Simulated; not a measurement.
# Mo_i (8-fold void) (+2) in a 56-atom cell of Na2MoO4 (Fd-3m)

Aim: the structure, spin and electronic states of Mo_i (8-fold void) in Na2MoO4 (Fd-3m) with charge +2. The model is a cell of 56 host atoms with 1 Mo put in.

Calculated with an electronic-structure code; plane-wave PAW DFT, PBEsol; relaxation and single points of a defect supercell at fixed charge in a uniform background.

### 1. The starting structure

The cell holds 57 atoms: 16 Na, 9 Mo and 32 O. Its edges and angles: a = 9.086 Å, b = 9.086 Å, c = 9.086 Å, α = 90.0°, β = 90.0°, γ = 90.0°. It derives from Na2MoO4 (space group Fd-3m). Nearest the centre at fractional (0.000, 1.000, 0.000): Mo57 at 0.00 Å, Na1 at 1.97 Å, Na15 at 1.97 Å, Na6 at 1.97 Å, Na12 at 1.97 Å, O46 at 2.16 Å, O41 at 2.16 Å, O55 at 2.16 Å. The cell carries charge +2.

Known beforehand: the electronic dielectric constant, 2.94, and the static one, 6.43, from a response run on this crystal (DFPT, PBEsol) at that run's own cell.

The cell's shortest repeat is 9.1 Å.

The run is spin-polarised, with the moment locked to 2 μB.

### 2. Relaxation, PBEsol

Random displacements of about 0.05 Å break the site symmetry at the start, so that the relaxation can reach a distorted minimum if there is one. Forces are taken at one point at (¼, ¼, ¼). The cell holds 2 electrons fewer than the neutral one, with a uniform background that keeps it neutral on the whole. The moment is locked at 2 μB to get this spin state; other moments, where tried, are runs of their own.

qp2_M2.relax/input.yaml

```yaml
crystal:
  lattice:
    - [9.08573038, 0.0, 0.0]
    - [0.0, 9.08573038, 0.0]
    - [0.0, 0.0, 9.08573038]
  atoms:
    - { symbol: Na, position: [0.125, 0.125, 0.125] }
    - { symbol: Na, position: [0.125, 0.625, 0.625] }
    - { symbol: Na, position: [0.625, 0.125, 0.625] }
    - { symbol: Na, position: [0.625, 0.625, 0.125] }
    - { symbol: Na, position: [0.125, 0.375, 0.375] }
    - { symbol: Na, position: [0.125, 0.875, 0.875] }
    - { symbol: Na, position: [0.625, 0.375, 0.875] }
    - { symbol: Na, position: [0.625, 0.875, 0.375] }
    - { symbol: Na, position: [0.375, 0.375, 0.125] }
    - { symbol: Na, position: [0.375, 0.875, 0.625] }
    - { symbol: Na, position: [0.875, 0.375, 0.625] }
    - { symbol: Na, position: [0.875, 0.875, 0.125] }
    - { symbol: Na, position: [0.375, 0.125, 0.375] }
    - { symbol: Na, position: [0.375, 0.625, 0.875] }
    - { symbol: Na, position: [0.875, 0.125, 0.875] }
    - { symbol: Na, position: [0.875, 0.625, 0.375] }
    - { symbol: Mo, position: [0.0, 0.0, 0.5] }
    - { symbol: Mo, position: [0.0, 0.5, 0.0] }
    - { symbol: Mo, position: [0.5, 0.0, 0.0] }
    - { symbol: Mo, position: [0.5, 0.5, 0.5] }
    - { symbol: Mo, position: [0.25, 0.25, 0.75] }
    - { symbol: Mo, position: [0.25, 0.75, 0.25] }
    - { symbol: Mo, position: [0.75, 0.25, 0.25] }
    - { symbol: Mo, position: [0.75, 0.75, 0.75] }
    - { symbol: O, position: [0.36275759, 0.36275759, 0.86275759] }
    - { symbol: O, position: [0.36275759, 0.86275759, 0.36275759] }
    - { symbol: O, position: [0.86275759, 0.36275759, 0.36275759] }
    - { symbol: O, position: [0.86275759, 0.86275759, 0.86275759] }
    - { symbol: O, position: [0.38724241, 0.11275759, 0.11275759] }
    - { symbol: O, position: [0.38724241, 0.61275759, 0.61275759] }
    - { symbol: O, position: [0.88724241, 0.11275759, 0.61275759] }
    - { symbol: O, position: [0.88724241, 0.61275759, 0.11275759] }
    - { symbol: O, position: [0.11275759, 0.11275759, 0.38724241] }
    - { symbol: O, position: [0.11275759, 0.61275759, 0.88724241] }
    - { symbol: O, position: [0.61275759, 0.11275759, 0.88724241] }
    - { symbol: O, position: [0.61275759, 0.61275759, 0.38724241] }
    - { symbol: O, position: [0.11275759, 0.38724241, 0.11275759] }
    - { symbol: O, position: [0.11275759, 0.88724241, 0.61275759] }
    - { symbol: O, position: [0.61275759, 0.38724241, 0.61275759] }
    - { symbol: O, position: [0.61275759, 0.88724241, 0.11275759] }
    - { symbol: O, position: [0.13724241, 0.13724241, 0.86275759] }
    - { symbol: O, position: [0.13724241, 0.63724241, 0.36275759] }
    - { symbol: O, position: [0.63724241, 0.13724241, 0.36275759] }
    - { symbol: O, position: [0.63724241, 0.63724241, 0.86275759] }
    - { symbol: O, position: [0.13724241, 0.36275759, 0.63724241] }
    - { symbol: O, position: [0.13724241, 0.86275759, 0.13724241] }
    - { symbol: O, position: [0.63724241, 0.36275759, 0.13724241] }
    - { symbol: O, position: [0.63724241, 0.86275759, 0.63724241] }
    - { symbol: O, position: [0.38724241, 0.38724241, 0.38724241] }
    - { symbol: O, position: [0.38724241, 0.88724241, 0.88724241] }
    - { symbol: O, position: [0.88724241, 0.38724241, 0.88724241] }
    - { symbol: O, position: [0.88724241, 0.88724241, 0.38724241] }
    - { symbol: O, position: [0.36275759, 0.13724241, 0.63724241] }
    - { symbol: O, position: [0.36275759, 0.63724241, 0.13724241] }
    - { symbol: O, position: [0.86275759, 0.13724241, 0.13724241] }
    - { symbol: O, position: [0.86275759, 0.63724241, 0.63724241] }
  supercell: [1, 1, 1]
  defects: [{ interstitial: { symbol: Mo, position: [0.0, 1.0, 0.0] } }]
total_charge: 2
basis:
  ecutwfc: 420
  xc_grid: 2
hamiltonian:
  xc: pbesol
kpoints:
  mp_grid: { grid: [1, 1, 1], shift: [0.25, 0.25, 0.25] }
magnetization:
  spin_polarized: true
  initial_magnetization: 2
  spin_locking: { lock_magnetization: hard }
scf:
  occupations: { method: fixed }
  max_iter: 100
output:
  forces: true
  charged_corrections: { epsilon: 2.94, static_epsilon: 6.43 }
relax:
  f_tol: 0.02
  max_steps: 80
  random_displacement: { amplitude: 0.05, seed: 2125 }
checkpoint:
  write: "../qp2_M2.relax.run"
  compress: false
  write_wavefunctions: true
  write_every: 100000
```

Command:

```bash
$ dft run input.yaml --threads 4 --pin off --max-ram 7536MiB --backend cpu --events-out ev --progress --plain --runs-dir out
```

Numbers of over 12 decimals in the logs are rounded to 6 here.

What it wrote:

```text
[... repeated set-up lines and file paths are left out, and long positions are rounded to six places ...]
Engine: dft, aarch64-unknown-linux-gnu
Pseudopotentials: kind: paw
Pseudopotential: Na, paw, valence charge 9, recommended cutoff 420 eV (normal), Na.paw
Pseudopotential: Mo, paw, valence charge 14, recommended cutoff 420 eV (normal), Mo.paw
Pseudopotential: O, paw, valence charge 6, recommended cutoff 420 eV (normal), O.paw
Functional definition: PBEsol
  exchange = pbesol_x
  correlation = pbesol_c
Crystal: 57 atoms, lattice volume = 750.032 Å³
Basis set: ecut = 420 eV, 14771 PW (Γ), exchange–correlation on 128×128×128 points (8 copies of the dense FFT grid, shifted against one another)
Bands: 288, of which v1, the nominal top of the filled ones, is band 230 counted from 1 (229 counted from 0)
Symmetry: 1 space group operations
k-points: 1
Non-local potential: Na, projectors of the file, l = 0: 3, l = 1: 2, l = 2: 1
Non-local potential: Mo, projectors of the file, l = 0: 3, l = 1: 2, l = 2: 2, l = 3: 1
Non-local potential: O, projectors of the file, l = 0: 2, l = 1: 2, l = 2: 1
PAW form: soft (Blöchl's): semilocal exchange-correlation on the pseudo side does not see the compensation charge
PAW frozen core: Na, regenerated for the run's functional, and the local potential with it (the file was generated under x = pbe(κ = 0.804, μ = 0.219515), c = pbe(β = 0.066725))
PAW frozen core: Mo, regenerated for the run's functional, and the local potential with it (the file was generated under x = pbe(κ = 0.804, μ = 0.219515), c = pbe(β = 0.066725))
PAW frozen core: O, regenerated for the run's functional, and the local potential with it (the file was generated under x = pbe(κ = 0.804, μ = 0.219515), c = pbe(β = 0.066725))
PAW one-centre angular grid: Na, 110 points (default); XC on 64 Gauss nodes
PAW one-centre angular grid: Mo, 590 points (default); XC on 64 Gauss nodes
PAW one-centre angular grid: O, 110 points (default); XC on 64 Gauss nodes
Initial density: superposition of atomic densities (chi_scale 0.1, normalization cell, long waves kept (reshape's long-wave potential 0.22 eV rms))
Starting moments: Σ|m| = 2 μB on 57 of 57 sites
Initial wavefunctions: pseudopotential atomic-orbital guess
Functional: x = pbesol(κ = 0.804, μ = 0.123457), c = pbesol(β = 0.046)
SCF iter   1: F=—  HF=-85751.991104 eV  |F-HF|=—  |Δ(HF+E_count)|=         —  Δρ=7.47e-2 (↑7.46e-2 ↓7.47e-2)  dr2=3.71e2  dr2_m=4.49e-1  M=2.000 μB ∫|m|=2.084 μB  β_m=0.30  ethr=3.10e-3  ⟨swp⟩=5.0  Hψ=1672  notcnv=0  defer=110
preconditioner: auto → Resta (q_TF=auto, 2.515 Å⁻¹)  ε∞=4.0  [insulator: Δε(μ)=0.019 eV  Ē_g=12.632 eV  n_scr=202 (ndim 8)  ℏωp=21.9 eV  f_vac=0.000  ε∞_Penn≈4.0]
spin=Collinear: Resta preconditioning applied to the charge; magnetization (m = ρ↑ − ρ↓) channel mixes plain (no charge-response kernel on spin).
SCF iter   2: F=—  HF=-85689.939975 eV  |F-HF|=—  |Δ(HF+E_count)|=    6.21e1  Δρ=4.12e-2 (↑3.68e-2 ↓4.12e-2)  dr2=7.13e1  dr2_m=7.44e-1  M=2.000 μB ∫|m|=2.147 μB  β_m=0.37  ethr=3.10e-3  ⟨swp⟩=3.0  Hψ=1083  notcnv=0  defer=110
SCF iter   3: F=—  HF=-85674.274251 eV  |F-HF|=—  |Δ(HF+E_count)|=    1.57e1  Δρ=2.36e-2 (↑2.36e-2 ↓2.27e-2)  dr2=1.42e1  dr2_m=3.85e-1  M=2.000 μB ∫|m|=2.112 μB  β_m=0.41  ethr=3.10e-3  ⟨swp⟩=3.0  Hψ=1056  notcnv=0  defer=111
SCF iter   4: F=—  HF=-85670.917477 eV  |F-HF|=—  |Δ(HF+E_count)|=    3.36e0  Δρ=1.20e-2 (↑1.20e-2 ↓1.19e-2)  dr2=5.25e0  dr2_m=1.77e-1  M=2.000 μB ∫|m|=2.092 μB  β_m=0.49  ethr=3.08e-3  ⟨swp⟩=3.0  Hψ=990  notcnv=0  defer=110
SCF iter   5: F=—  HF=-85669.353503 eV  |F-HF|=—  |Δ(HF+E_count)|=    1.56e0  Δρ=7.12e-3 (↑7.12e-3 ↓6.37e-3)  dr2=8.76e-1  dr2_m=9.71e-2  M=2.000 μB ∫|m|=2.079 μB  β_m=0.53  ethr=1.14e-3  ⟨swp⟩=2.5  Hψ=845  notcnv=0  defer=111
SCF iter   6: F=—  HF=-85669.204858 eV  |F-HF|=—  |Δ(HF+E_count)|=   1.49e-1  Δρ=4.70e-3 (↑4.70e-3 ↓2.32e-3)  dr2=2.26e-1  dr2_m=2.90e-2  M=2.000 μB ∫|m|=2.057 μB  β_m=0.52  ethr=1.90e-4  ⟨swp⟩=2.0  Hψ=1073  notcnv=0  defer=112
SCF iter   7: F=—  HF=-85669.193951 eV  |F-HF|=—  |Δ(HF+E_count)|=   1.09e-2  Δρ=1.77e-3 (↑1.77e-3 ↓1.35e-3)  dr2=2.88e-2  dr2_m=5.52e-3  M=2.000 μB ∫|m|=2.057 μB  β_m=0.74  ethr=4.92e-5  ⟨swp⟩=2.5  Hψ=902  notcnv=0  defer=112
SCF iter   8: F=—  HF=-85669.212064 eV  |F-HF|=—  |Δ(HF+E_count)|=   1.81e-2  Δρ=1.73e-3 (↑1.73e-3 ↓1.28e-3)  dr2=3.93e-2  dr2_m=4.89e-3  M=2.000 μB ∫|m|=2.057 μB  β_m=0.65  ethr=6.26e-6  ⟨swp⟩=3.0  Hψ=930  notcnv=0  defer=112
SCF iter   9: F=—  HF=-85669.209031 eV  |F-HF|=—  |Δ(HF+E_count)|=   3.03e-3  Δρ=6.87e-4 (↑6.87e-4 ↓6.44e-4)  dr2=3.91e-3  dr2_m=1.45e-3  M=2.000 μB ∫|m|=2.058 μB  β_m=0.82  ethr=6.26e-6  ⟨swp⟩=2.0  Hψ=1006  notcnv=0  defer=112
SCF iter  10: F=—  HF=-85669.212123 eV  |F-HF|=—  |Δ(HF+E_count)|=   3.09e-3  Δρ=4.46e-4 (↑4.46e-4 ↓4.15e-4)  dr2=3.82e-3  dr2_m=3.23e-4  M=2.000 μB ∫|m|=2.060 μB  β_m=0.83  ethr=8.49e-7  ⟨swp⟩=3.0  Hψ=930  notcnv=0  defer=112
SCF iter  11: F=—  HF=-85669.212284 eV  |F-HF|=—  |Δ(HF+E_count)|=   1.61e-4  Δρ=4.01e-4 (↑4.01e-4 ↓3.49e-4)  dr2=2.59e-3  dr2_m=2.57e-4  M=2.000 μB ∫|m|=2.061 μB  β_m=0.70  ethr=8.29e-7  ⟨swp⟩=2.0  Hψ=925  notcnv=0  defer=112
SCF iter  12: F=—  HF=-85669.212007 eV  |F-HF|=—  |Δ(HF+E_count)|=   2.77e-4  Δρ=8.42e-5 (↑7.86e-5 ↓8.42e-5)  dr2=9.62e-5  dr2_m=1.65e-5  M=2.000 μB ∫|m|=2.062 μB  β_m=0.74  ethr=5.62e-7  ⟨swp⟩=2.0  Hψ=925  notcnv=0  defer=112
SCF iter  13: F=—  HF=-85669.212037 eV  |F-HF|=—  |Δ(HF+E_count)|=   2.99e-5  Δρ=6.08e-5 (↑6.08e-5 ↓6.01e-5)  dr2=9.30e-5  dr2_m=3.67e-6  M=2.000 μB ∫|m|=2.062 μB  β_m=0.65  ethr=2.09e-8  ⟨swp⟩=3.0  Hψ=927  notcnv=0  defer=112
SCF iter  14: F=—  HF=-85669.212031 eV  |F-HF|=—  |Δ(HF+E_count)|=   5.49e-6  Δρ=1.87e-5 (↑1.80e-5 ↓1.87e-5)  dr2=5.76e-6  dr2_m=7.20e-7  M=2.000 μB ∫|m|=2.062 μB  β_m=0.76  ethr=2.17e-9  ⟨swp⟩=2.0  Hψ=1894  notcnv=0
SCF iter  15: F=—  HF=-85669.212035 eV  |F-HF|=—  |Δ(HF+E_count)|=   3.27e-6  Δρ=1.46e-5 (↑1.46e-5 ↓9.40e-6)  dr2=3.68e-6  dr2_m=3.12e-7  M=2.000 μB ∫|m|=2.062 μB  β_m=0.68  ethr=1.25e-9  ⟨swp⟩=3.5  Hψ=1502  notcnv=0
SCF iter  16: F=-85669.212034 eV  HF=-85669.212035 eV  |F-HF|=1.36e-7  |Δ(HF+E_count)|=   1.28e-7  Δρ=5.05e-6 (↑5.05e-6 ↓4.25e-6)  dr2=3.40e-7  dr2_m=6.55e-8  M=2.000 μB ∫|m|=2.062 μB  ethr=8.00e-10  ⟨swp⟩=3.0  Hψ=1472  notcnv=0
SCF 1 converged in 16 iterations: F = -85669.212034 eV  dr2 = 3.40e-7
  greatest PAW one-centre occupation: 1.006 electrons in one spin orbital (limit 2), on the Na atom at site 0 (counted from 0), in its partial waves of l = 1
[...]
relax step  34: F+E_penalty+E_count = -85683.29630774 eV  Δ(F+E_penalty+E_count) = -1.784e-2 eV  max|allowed force component| = 6.841e-2 eV/Å  Δτ_max = 0.0810 Å  (11 SCF iters, accepted)
relax step  35: F+E_penalty+E_count = -85683.29168576 eV  Δ(F+E_penalty+E_count) = +4.622e-3 eV  max|allowed force component| = 1.817e-1 eV/Å  Δτ_max = 0.0858 Å  (10 SCF iters, rejected (line search))
relax step  36: F+E_penalty+E_count = -85683.29925013 eV  Δ(F+E_penalty+E_count) = -2.942e-3 eV  max|allowed force component| = 2.558e-2 eV/Å  Δτ_max = 0.0308 Å  (10 SCF iters, accepted)
relax step  37: F+E_penalty+E_count = -85683.29834610 eV  Δ(F+E_penalty+E_count) = +9.040e-4 eV  max|allowed force component| = 8.816e-2 eV/Å  Δτ_max = 0.0422 Å  (10 SCF iters, rejected (line search))
SCF iter   1: F=—  HF=-85683.299904 eV  |F-HF|=—  |Δ(HF+E_count)|=         —  Δρ=1.08e-3 (↑1.08e-3 ↓1.03e-3)  dr2=1.37e-2  dr2_m=1.51e-3  M=2.000 μB ∫|m|=2.147 μB  β_m=0.30  ethr=2.99e-5  ⟨swp⟩=5.0  Hψ=1149  notcnv=0  defer=112
SCF iter   2: F=—  HF=-85683.298823 eV  |F-HF|=—  |Δ(HF+E_count)|=   1.08e-3  Δρ=7.80e-4 (↑7.80e-4 ↓7.46e-4)  dr2=6.71e-3  dr2_m=8.13e-4  M=2.000 μB ∫|m|=2.147 μB  β_m=0.64  ethr=2.98e-6  ⟨swp⟩=2.0  Hψ=792  notcnv=0  defer=112
SCF iter   3: F=—  HF=-85683.298467 eV  |F-HF|=—  |Δ(HF+E_count)|=   3.56e-4  Δρ=3.51e-4 (↑3.51e-4 ↓3.16e-4)  dr2=4.60e-3  dr2_m=3.96e-5  M=2.000 μB ∫|m|=2.146 μB  β_m=0.51  ethr=1.46e-6  ⟨swp⟩=2.5  Hψ=919  notcnv=0  defer=112
SCF iter   4: F=—  HF=-85683.297837 eV  |F-HF|=—  |Δ(HF+E_count)|=   6.29e-4  Δρ=6.17e-5 (↑6.17e-5 ↓5.41e-5)  dr2=7.55e-5  dr2_m=3.41e-6  M=2.000 μB ∫|m|=2.146 μB  β_m=0.58  ethr=9.99e-7  ⟨swp⟩=2.0  Hψ=670  notcnv=0  defer=112
SCF iter   5: F=—  HF=-85683.299686 eV  |F-HF|=—  |Δ(HF+E_count)|=   1.85e-3  Δρ=3.80e-5 (↑3.80e-5 ↓3.48e-5)  dr2=3.55e-5  dr2_m=1.15e-6  M=2.000 μB ∫|m|=2.146 μB  β_m=0.61  ethr=1.64e-8  ⟨swp⟩=2.0  Hψ=905  notcnv=0  defer=106
SCF iter   6: F=—  HF=-85683.299689 eV  |F-HF|=—  |Δ(HF+E_count)|=   3.29e-6  Δρ=1.49e-5 (↑1.49e-5 ↓1.34e-5)  dr2=4.92e-6  dr2_m=2.03e-7  M=2.000 μB ∫|m|=2.146 μB  β_m=0.62  ethr=7.71e-9  ⟨swp⟩=2.0  Hψ=831  notcnv=0  defer=106
SCF iter   7: F=—  HF=-85683.299690 eV  |F-HF|=—  |Δ(HF+E_count)|=   9.57e-7  Δρ=7.57e-6 (↑7.57e-6 ↓6.45e-6)  dr2=1.53e-6  dr2_m=3.10e-8  M=2.000 μB ∫|m|=2.146 μB  β_m=0.56  ethr=1.07e-9  ⟨swp⟩=2.0  Hψ=867  notcnv=0  defer=106
SCF iter   8: F=—  HF=-85683.299690 eV  |F-HF|=—  |Δ(HF+E_count)|=   3.02e-8  Δρ=2.32e-6 (↑2.32e-6 ↓2.01e-6)  dr2=1.20e-7  dr2_m=7.28e-9  M=2.000 μB ∫|m|=2.146 μB  β_m=0.70  ethr=3.34e-10  ⟨swp⟩=2.0  Hψ=780  notcnv=0  defer=106
SCF iter   9: F=-85683.299690 eV  HF=-85683.299690 eV  |F-HF|=4.58e-8  |Δ(HF+E_count)|=   7.05e-8  Δρ=1.52e-6 (↑1.48e-6 ↓1.52e-6)  dr2=6.99e-8  dr2_m=5.13e-10  M=2.000 μB ∫|m|=2.146 μB  ethr=2.17e-11  ⟨swp⟩=3.0  Hψ=1488  notcnv=0
SCF 38 converged in 9 iterations: F = -85683.299690 eV  dr2 = 6.99e-8
relax step  38: F+E_penalty+E_count = -85683.29968985 eV  Δ(F+E_penalty+E_count) = -4.397e-4 eV  max|allowed force component| = 8.309e-3 eV/Å  Δτ_max = 0.0177 Å  (9 SCF iters, accepted)
NSCF: frozen V_eff on 1 k-points
the band table was solved once a step of the walk had ended and its energy, with any forces and stress, was formed, with the checks that follow a solve (2286 applications of the Hamiltonian). They found nothing against the state; [...]
SCF converged after 9 iterations
Stability checked in part: among states of this total moment the steps that led to this state did not find it unstable. No probe was made; neither looks for a lower state of another moment (fixed_total_moment; see scf.lower_state_search)
Magnetization: 2.0000 μB (231.0000 up, 229.0000 down)
Absolute magnetization: 2.1579 μB (∫|ρ↑−ρ↓|, with the PAW one-centre terms)
Spin contamination: 0.0101 ħ² per cell (⟨S²⟩ above its minimum at these occupations)
Per-site moments (μB) at R_I (Å): [(0.00219311, 0.883828), (3.4696274485024e-6, 0.952090), (3.741368205436788e-5, 0.955628), [... 54 left out ...]
Free energy (F): -85683.299690 eV
Harris-Foulkes:  -85683.299690 eV  (|F-HF|=4.58e-8)
Internal energy: -85683.299690 eV  (E = F + TS)
E sigma→0 (E₀):  -85683.299690 eV
Fermi energy:    7.293810 (↑ 7.293810, ↓ 6.332651) eV
--- Per-component energies (eV) ---
  E_band       = -5579.706507
  E_kinetic    = 11452.285671
  E_local      = -42819.863659  (includes V_loc(G=0)·N_el)
  E_nonlocal   = 4687.771448
  E_hartree    = 14978.959227
  E_xc         = -4559.527717
  E_vxc        = -5803.960180  (∫ρ·V_xc dr)
  E_paw        = -37210.386990  (= ΣΔE_a)
  E_vpaw       = -3053.937310  (= ΣTr[D̂ρ^β])
  E_aug_tail   = 0.078731  (compensation charges beyond the density's cutoff)
  E_ewald      = -32216.504408
  E_core_change = 3.888007  (= ΣΔE_core)
  E_smearing   = -0.000000  (= −TS)
  E_closure    = -0.000000  (closes the sum)
  E_deformation_potential = 29.129139  (in the stress; not in F)
  Σ components = -85683.299690   (vs F -85683.299690, Δ=0.00e0)
--- Forces (eV/Å), atoms counted from 1 ---
  atom   1  Na     0.00262052     0.00772442     0.00202900
  atom   2  Na     0.00118019     0.00160201    -0.00010478
  [... 3 atoms left out ...]
  atom   6  Na    -0.00348527    -0.00215404    -0.00073902
  [... 5 atoms left out ...]
  atom  12  Na     0.00067774     0.00141565     0.00078169
  [... 2 atoms left out ...]
  atom  15  Na    -0.00158915    -0.00160433    -0.00019838
  [... 12 atoms left out ...]
  atom  28  O      0.00262306     0.00045718    -0.00095837
  [... 8 atoms left out ...]
  atom  37  O      0.00046617     0.00172534     0.00058435
  [... 3 atoms left out ...]
  atom  41  O      0.00744820     0.00042697    -0.00150140
  [... 4 atoms left out ...]
  atom  46  O     -0.00038705     0.00046386    -0.00153179
  [... 8 atoms left out ...]
  atom  55  O      0.00131759    -0.00166068    -0.00238740
  [... 1 atom left out ...]
  atom  57  Mo     0.00262766    -0.00830851     0.00479757
  max |Σ_I F_I| component: 1.48e-4 eV/Å
--- Charged-cell corrections in eV (Makov–Payne, q = +2.000 e, ε = 6.430) ---
  F (periodic)     = -85683.299690  (uncorrected; the corrections below are reported, never added to it)
  E_corr1          = +1.398672  (monopole, q²α_M/2εL)
  F Makov-Payne    = -85681.901018  (F + E_corr1; no measured alignment; for a localised charge, not one spread in a band: unchecked)
  no potential alignment in this run, which stands beside a crystal: run the host's input off dft write-host-input, and read the two finished runs by dft place-levels (neither reads a slab, a wire or a sheet, whose cell leaves a vacuum)
--- Band table (eV) ---
  k-point 0 ↑: bands = ["-55.7933", "-55.7246", "-55.4282", "-55.3988", [... 280 left out ...] "14.4806", "14.6376", "14.7281", "14.8776"]
  k-point 0 ↓: bands = ["-55.7402", "-55.6244", "-55.4272", "-55.3983", [... 280 left out ...] "14.5221", "14.6872", "14.7713", "14.9181"]
--- Relaxed structure (38 steps of the walk, 33 accepted, 0 SCFs on fresh bases) ---
  F+E_penalty+E_count = -85683.29968985 eV   max|allowed force component| = 8.309e-3 eV/Å
  atoms:
    - { symbol: Na, position: [0.068783, 0.133885, 0.197865] }
    - { symbol: Na, position: [0.129536, 0.625391, 0.613618] }
    [... 3 atoms left out ...]
    - { symbol: Na, position: [0.046173, 0.791627, 0.866806] }
    [... 5 atoms left out ...]
    - { symbol: Na, position: [0.859783, 0.871843, 0.134132] }
    [... 2 atoms left out ...]
    - { symbol: Na, position: [0.867272, 0.123139, 0.880433] }
    [... 12 atoms left out ...]
    - { symbol: O, position: [0.823347, 0.870605, 0.874917] }
    [... 8 atoms left out ...]
    - { symbol: O, position: [0.108133, 0.365410, 0.123186] }
    [... 3 atoms left out ...]
    - { symbol: O, position: [0.128977, 0.154664, 0.852917] }
    [... 4 atoms left out ...]
    - { symbol: O, position: [0.150538, 0.881064, 0.107951] }
    [... 8 atoms left out ...]
    - { symbol: O, position: [0.838462, 0.128155, 0.136667] }
    [... 1 atom left out ...]
    - { symbol: Mo, position: [0.244068, 0.022373, -0.040674] }
```

It took 17 min on 4 threads of Arm Neoverse V1, shared host; peak memory 2.5 GiB; 66 min of CPU time.

Step by step (22 of 38):

| step | energy less that of the first step (eV) | largest force component (eV/Å) |
| --- | --- | --- |
| 1 | 0.0000 | 5.7220 |
| 3 | -9.0295 | 1.7539 |
| 5 | -10.5994 | 0.3324 |
| 6 | -10.4122 | 0.8034 |
| 8 | -10.6477 | 0.0846 |
| 10 | -10.6489 | 0.0183 |
| 12 | -10.6493 | 0.0197 |
| 13 | -10.6496 | 0.0335 |
| 15 | -10.6473 | 0.4341 |
| 17 | -10.6910 | 0.4164 |
| 19 | -10.8106 | 0.3437 |
| 20 | -10.9858 | 0.2827 |
| 22 | -11.2531 | 0.6861 |
| 24 | -11.8418 | 0.8588 |
| 26 | -12.5304 | 0.6941 |
| 27 | -12.8601 | 0.5527 |
| 29 | -13.7500 | 0.5403 |
| 31 | -14.0095 | 0.6736 |
| 33 | -14.0624 | 0.3453 |
| 34 | -14.0843 | 0.0684 |
| 36 | -14.0872 | 0.0256 |
| 38 | -14.0877 | 0.0083 |

Relaxation steps 6, 15, 33, 35, 37 were tried and not accepted.

The atoms that moved most (Å, from the sites as typed, ahead of the random displacement, the mean shift of all atoms taken out):

| atom | dx | dy | dz | length |
| --- | --- | --- | --- | --- |
| Mo57 | 2.222 | 0.204 | -0.372 | 2.262 |
| Na6 | -0.712 | -0.757 | -0.077 | 1.042 |
| Na1 | -0.506 | 0.081 | 0.659 | 0.835 |
| O34 | 0.106 | -0.375 | -0.013 | 0.390 |
| O28 | -0.354 | 0.072 | 0.108 | 0.377 |
| O33 | 0.094 | -0.004 | 0.353 | 0.366 |
| O46 | 0.125 | 0.167 | -0.269 | 0.340 |
| O38 | -0.025 | -0.028 | 0.295 | 0.298 |

The largest force component ends at 0.0083 eV/Å, within the tolerance of 0.02 eV/Å. The energy fell by 14.09 eV, counted from the randomly displaced start.

Neighbours of Mo57 at the end:

| atom | distance (Å) |
| --- | --- |
| O41 | 1.864 |
| O50 | 1.944 |
| O29 | 1.954 |
| O46 | 2.048 |
| Mo19 | 2.499 |
| Na1 | 2.874 |
| Na6 | 2.887 |
| Mo21 | 3.003 |

[end of part 1 of 2]

[Logs are printed without paths, hosts, clocks, repeated set-up lines and the standing remarks that a program may print on its own settings, such as how far it seeks lower states.]

[Hosts, paths, dates, database ids (printed as entryN), source tags and the programs' standing remarks are cut or masked in the printed files.]

[A defect's name tells the site on which it was built; relaxed atoms can leave that site.]

[For some hosts the program warned that the k-mesh of the response run may be too coarse for force constants and the static dielectric constant; such warnings are not shown here.]
